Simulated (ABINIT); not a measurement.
## SiC (Moissanite): G0W0 in ABINIT against the k mesh

Aim: move the k mesh of a G0W0 run on SiC (Moissanite) over a wide range.

Main program and level: ABINIT 10.8.3; PBE and many-body steps on it, plane waves.

Report form: the programs' logs are mostly left out.

## 1. Starting point

Symmetry: P6_3mc, No. 186, hexagonal system. Conventional cell: a = 3.076 Å, b = 3.076 Å, c = 5.048 Å, α = 90.00°, β = 90.00°, γ = 120.00°. Si has 4 C at 1.87 to 1.94 Å nearest. Nearest to C lie 4 Si at 1.87 to 1.94 Å. Farther neighbours are not listed.

The cell and positions come from the Crystallography Open Database and are kept as given unless a step says otherwise.

## 2. Empty states on the mesh, 6×6×4 mesh, 281 bands

This step: ABINIT 10.8.3; DFT, PBE, plane waves, norm-conserving pseudopotentials.

The sums over transitions need many empty states on a uniform mesh; this step solves for them.

run.abi reads:

```
acell 3*1.0 Angstrom
rprim 
  3.075999999976 0.000000000005 0.000000000000
  -1.537999999993 2.663894142018 0.000000000000
  0.000000000000 0.000000000000 5.048000000000
ntypat 2
znucl 14 6
natom 4
typat 1 1 2 2
xred 
  0.333333333333 0.666666666667 0.000000000000
  0.666666666667 0.333333333333 0.500000000000
  0.333333333333 0.666666666667 0.385000000000
  0.666666666667 0.333333333333 0.885000000000
pp_dirpath "pseudos"
pseudos "Si.upf, C.upf"
ecut 37
ngkpt 6 6 4
nshiftk 1
shiftk 0 0 0
kptopt 1
chksymbreak 0
irdden 1
istwfk *1
nband 281
prtvol 0
optdriver 6
gwr_task "HDIAGO"
paral_kgb 0
occopt 1
indata_prefix "in"
outdata_prefix "out"
tmpdata_prefix "tmp"
```

Command:

```console
$ OMP_NUM_THREADS=1 mpirun -n 4 abinit run.abi > log
```

Elapsed: 2 min, on 4 MPI ranks of Arm Neoverse V1, shared host; peak memory 2.2 GiB.

Numbers from this step:

| Property | Result |
| --- | --- |
| gap | 2.329 eV |
| k of the valence top | 0, 0, 0 |
| k of the conduction bottom | 0.3333, 0.3333, 0 |
| least direct gap | 4.083 eV |
| k points computed | 21 |
| lowest point of the top converged band, above the valence top | 180.3663 eV |

On this mesh the gap is 2.329 eV.

The density comes from a self-consistent run that is not shown.

## 3. Empty states on the mesh, 3×3×2 mesh, 81 bands

Edit run.abi of step 2 so:

```diff
@@ -17,3 +17,3 @@
 ecut 37
-ngkpt 6 6 4
+ngkpt 3 3 2
 nshiftk 1
@@ -22,10 +22,10 @@
 chksymbreak 0
+iscf -2
 irdden 1
 istwfk *1
-nband 281
+nband 81
+nbdbuf 6
+tolwfr 1e-09
+nstep 60
 prtvol 0
-optdriver 6
-gwr_task "HDIAGO"
-paral_kgb 0
-occopt 1
 indata_prefix "in"
```

Run time: 11 s. Hardware: 4 MPI ranks; peak memory 0.27 GiB.

This step gave:

| Quantity | Value |
| --- | --- |
| gap | 2.329 eV |
| k of the valence top | 0, 0, 0 |
| k of the conduction bottom | 0.3333, 0.3333, 0 |
| least direct gap | 4.403 eV |
| k points computed | 6 |
| lowest point of the top converged band, above the valence top | 66.6053 eV |

On this mesh the gap is 2.329 eV.

## 4. Empty states on the mesh, 9×9×6 mesh, 81 bands

Edit run.abi of step 3 so:

```diff
@@ -17,3 +17,3 @@
 ecut 37
-ngkpt 3 3 2
+ngkpt 9 9 6
 nshiftk 1
```

It took 59 s on 4 MPI ranks; peak memory 0.43 GiB.

This step gave:

* gap: 2.329 eV
* k of the valence top: 0, 0, 0
* k of the conduction bottom: 0.3333, 0.3333, 0
* least direct gap: 4.119 eV
* k points computed: 48
* lowest point of the top converged band, above the valence top: 65.2164 eV

On this mesh the gap is 2.329 eV.

## 5. Screening, 3×3×2 mesh, 75 bands, screening to 163.3 eV

The RPA dielectric matrix is built and inverted for each q.

This step: RPA screening on PBE, plane waves, norm-conserving pseudopotentials.

Edit run.abi of step 4 so:

```diff
@@ -17,3 +17,3 @@
 ecut 37
-ngkpt 9 9 6
+ngkpt 3 3 2
 nshiftk 1
@@ -22,10 +22,11 @@
 chksymbreak 0
-iscf -2
-irdden 1
 istwfk *1
-nband 81
-nbdbuf 6
-tolwfr 1e-09
-nstep 60
-prtvol 0
+occopt 1
+irdwfk 1
+optdriver 3
+nband 75
+ecuteps 6
+inclvkb 2
+awtr 1
+symchi 1
 indata_prefix "in"
```

Run time: 5.7 s. Hardware: 4 MPI ranks; peak memory 0.42 GiB.

This step gave:

```
ε∞ with local fields, on this mesh, along the program's q direction : 8.623
the same without local fields                                       : 9.458
plasma frequency                                                    : 23.09 eV
plane waves in the screening matrix                                 : 197
```

Local fields lower ε∞ by 9 %. On a Γ-centred mesh this coarse the value itself is usually too large, while a short band sum pulls it down.

## 6. 3×3×2

This step: G0W0 on PBE, plane waves, norm-conserving pseudopotentials.

Edit run.abi of step 5 so:

```diff
@@ -25,8 +25,19 @@
 irdwfk 1
-optdriver 3
+optdriver 4
 nband 75
+gwcalctyp 0
+ecutsigx 37
+symsigma 1
+nkptgw 3
+kptgw 
+  0.0000000000 0.0000000000 0.0000000000
+  0.3333333333 0.3333333333 0.0000000000
+  0.3333333333 0.0000000000 0.0000000000
+bdgw 
+  6 10
+  7 10
+  7 10
 ecuteps 6
-inclvkb 2
-awtr 1
-symchi 1
+irdscr 1
+ppmodel 1
 indata_prefix "in"
```

Wall time 6.5 s (4 MPI ranks); peak memory 0.46 GiB; 26 s of CPU time.

This step gave:

* G0W0 gap on the points computed: 2.729 eV
* starting gap on the mesh: 2.329 eV
* k of the valence top: 0, 0, 0
* k of the conduction bottom: 0.3333, 0.3333, 0
* Z at the valence top: 0.799
* Z at the conduction bottom: 0.828
* least direct G0W0 gap on the computed points: 5.179 eV

## 7. Screening, 6×6×4 mesh, 75 bands, screening to 163.3 eV

This step: RPA screening on PBE, plane waves, norm-conserving pseudopotentials.

Edit run.abi of step 6 so:

```diff
@@ -17,3 +17,3 @@
 ecut 37
-ngkpt 3 3 2
+ngkpt 6 6 4
 nshiftk 1
@@ -25,19 +25,8 @@
 irdwfk 1
-optdriver 4
+optdriver 3
 nband 75
-gwcalctyp 0
-ecutsigx 37
-symsigma 1
-nkptgw 3
-kptgw 
-  0.0000000000 0.0000000000 0.0000000000
-  0.3333333333 0.3333333333 0.0000000000
-  0.3333333333 0.0000000000 0.0000000000
-bdgw 
-  6 10
-  7 10
-  7 10
 ecuteps 6
-irdscr 1
-ppmodel 1
+inclvkb 2
+awtr 1
+symchi 1
 indata_prefix "in"
```

Elapsed: 68 s, on 4 MPI ranks; peak memory 0.92 GiB.

Numbers from this step:

```yaml
eps_infinity_with_local_fields_on_this_mesh_along_the_program_s_q_direction: 6.838
the_same_without_local_fields: 7.492
plasma_frequency: 23.09 eV
plane_waves_in_the_screening_matrix: 197
```

## 8. 6×6×4

The self-energy is evaluated for the states that the input lists, and the levels follow from it, in one-shot runs by the linearised quasiparticle equation.

This step: G0W0 on PBE, plane waves, norm-conserving pseudopotentials.

Edit run.abi of step 7 so:

```diff
@@ -25,8 +25,19 @@
 irdwfk 1
-optdriver 3
+optdriver 4
 nband 75
+gwcalctyp 0
+ecutsigx 37
+symsigma 1
+nkptgw 3
+kptgw 
+  0.0000000000 0.0000000000 0.0000000000
+  0.3333333333 0.3333333333 0.0000000000
+  0.5000000000 0.0000000000 0.0000000000
+bdgw 
+  6 10
+  7 10
+  7 10
 ecuteps 6
-inclvkb 2
-awtr 1
-symchi 1
+irdscr 1
+ppmodel 1
 indata_prefix "in"
```

Wall time 17 s (4 MPI ranks); peak memory 0.95 GiB.

This step gave:

```yaml
g0w0_gap_on_the_points_computed: 2.879 eV
starting_gap_on_the_mesh: 2.329 eV
k_of_the_valence_top: 0, 0, 0
k_of_the_conduction_bottom: 0.3333, 0.3333, 0
z_at_the_valence_top: 0.796
z_at_the_conduction_bottom: 0.826
least_direct_g0w0_gap_on_the_computed_points: 4.919 eV
```

The gap on the mesh goes from 2.33 eV to 2.88 eV, a correction of +0.55 eV.

## 9. Screening, 9×9×6 mesh, 75 bands, screening to 163.3 eV

This step: RPA screening on PBE, plane waves, norm-conserving pseudopotentials.

Edit run.abi of step 8 so:

```diff
@@ -17,3 +17,3 @@
 ecut 37
-ngkpt 6 6 4
+ngkpt 9 9 6
 nshiftk 1
@@ -25,19 +25,8 @@
 irdwfk 1
-optdriver 4
+optdriver 3
 nband 75
-gwcalctyp 0
-ecutsigx 37
-symsigma 1
-nkptgw 3
-kptgw 
-  0.0000000000 0.0000000000 0.0000000000
-  0.3333333333 0.3333333333 0.0000000000
-  0.5000000000 0.0000000000 0.0000000000
-bdgw 
-  6 10
-  7 10
-  7 10
 ecuteps 6
-irdscr 1
-ppmodel 1
+inclvkb 2
+awtr 1
+symchi 1
 indata_prefix "in"
```

Elapsed: 9.3 min, on 4 MPI ranks; peak memory 1.9 GiB; 37 min of CPU time.

Numbers from this step:

* ε∞ with local fields, on this mesh, along the program's q direction: 6.615
* the same without local fields: 7.257
* plasma frequency: 23.09 eV
* plane waves in the screening matrix: 197

## 10. 9×9×6

This step: G0W0 on PBE, plane waves, norm-conserving pseudopotentials.

Edit run.abi of step 9 so:

```diff
@@ -25,8 +25,19 @@
 irdwfk 1
-optdriver 3
+optdriver 4
 nband 75
+gwcalctyp 0
+ecutsigx 37
+symsigma 1
+nkptgw 3
+kptgw 
+  0.0000000000 0.0000000000 0.0000000000
+  0.3333333333 0.3333333333 0.0000000000
+  0.4444444444 0.0000000000 0.0000000000
+bdgw 
+  6 10
+  7 10
+  7 10
 ecuteps 6
-inclvkb 2
-awtr 1
-symchi 1
+irdscr 1
+ppmodel 1
 indata_prefix "in"
```

Wall time 51 s (4 MPI ranks); peak memory 1.9 GiB; 3.4 min of CPU time.

This step gave:

| Item | Value |
| --- | --- |
| G0W0 gap on the points computed | 2.886 eV |
| starting gap on the mesh | 2.329 eV |
| k of the valence top | 0, 0, 0 |
| k of the conduction bottom | 0.3333, 0.3333, 0 |
| least direct G0W0 gap on the computed points | 4.954 eV |

Against the run before, the gap moves by +0.007 eV.

## 11. Side by side

Times are wall times on 4 MPI ranks of Arm Neoverse V1, shared host, good to a factor of about two. A run's time includes the screening step that it read.

| run | mesh | bands | screening cutoff (eV) | DFT gap (eV) | gap on the mesh (eV) | direct (eV) | ε∞ used | time |
| --- | --- | --- | --- | --- | --- | --- | --- | --- |
| 3×3×2 | 3×3×2 | 75 | 163.3 | 2.329 | 2.729 | 5.179 | 8.62 | 12 s |
| 6×6×4 | 6×6×4 | 75 | 163.3 | 2.329 | 2.879 | 4.919 | 6.84 | 85 s |
| 9×9×6 | 9×9×6 | 75 | 163.3 | 2.329 | 2.886 | 4.954 | 6.61 | 10 min |

## 12. Results

```
3×3×2        : 2.729 eV
6×6×4        : 2.879 eV
9×9×6        : 2.886 eV
known limits : not at the basis limit; coarse k mesh
```

What this shows: The setting moved: k mesh. From 3×3×2 to 9×9×6 the gap moves by +0.16 eV, for 50 times the time. It holds to 0.03 eV from 6×6×4 on. Bands and screening cutoff are coupled, so a series along one setting does not show full convergence. Bands and cutoff are finite, so the gap is not at the basis limit. The miss can reach some tenths of an eV and take either sign; the mesh is an error of its own. In the G0W0 runs levels were corrected at 3 k points alone, so a gap called «on the mesh» is the least over those, and an edge elsewhere would be missed. The 3×3×2 mesh is coarse for this cell, which bears on the long-range parts of exchange and screening.

[Paths, hosts, dates, memory and timing lines, banners, echoed tables and standing remarks are left out of the program output.]

[Logs are printed without paths, hosts, clocks, repeated set-up lines and the standing remarks that a program may print on its own settings, such as how far it seeks lower states.]

[Runs of the session that timed out or met a known fault of the program may be left out.]

[Hosts, paths, dates, database ids (printed as entryN), source tags and the programs' standing remarks are cut or masked in the printed files.]

[G0W0 gaps are taken among the corrected bands and points alone; a level outside them can change the order at an edge.]

[Where the unnamed code stands beside ABINIT at settings called matched, ABINIT's density can come from a denser mesh and the files from another edition; pairs whose starting gaps differed by over 0.03 eV were left out, so agreement reads better than it is.]
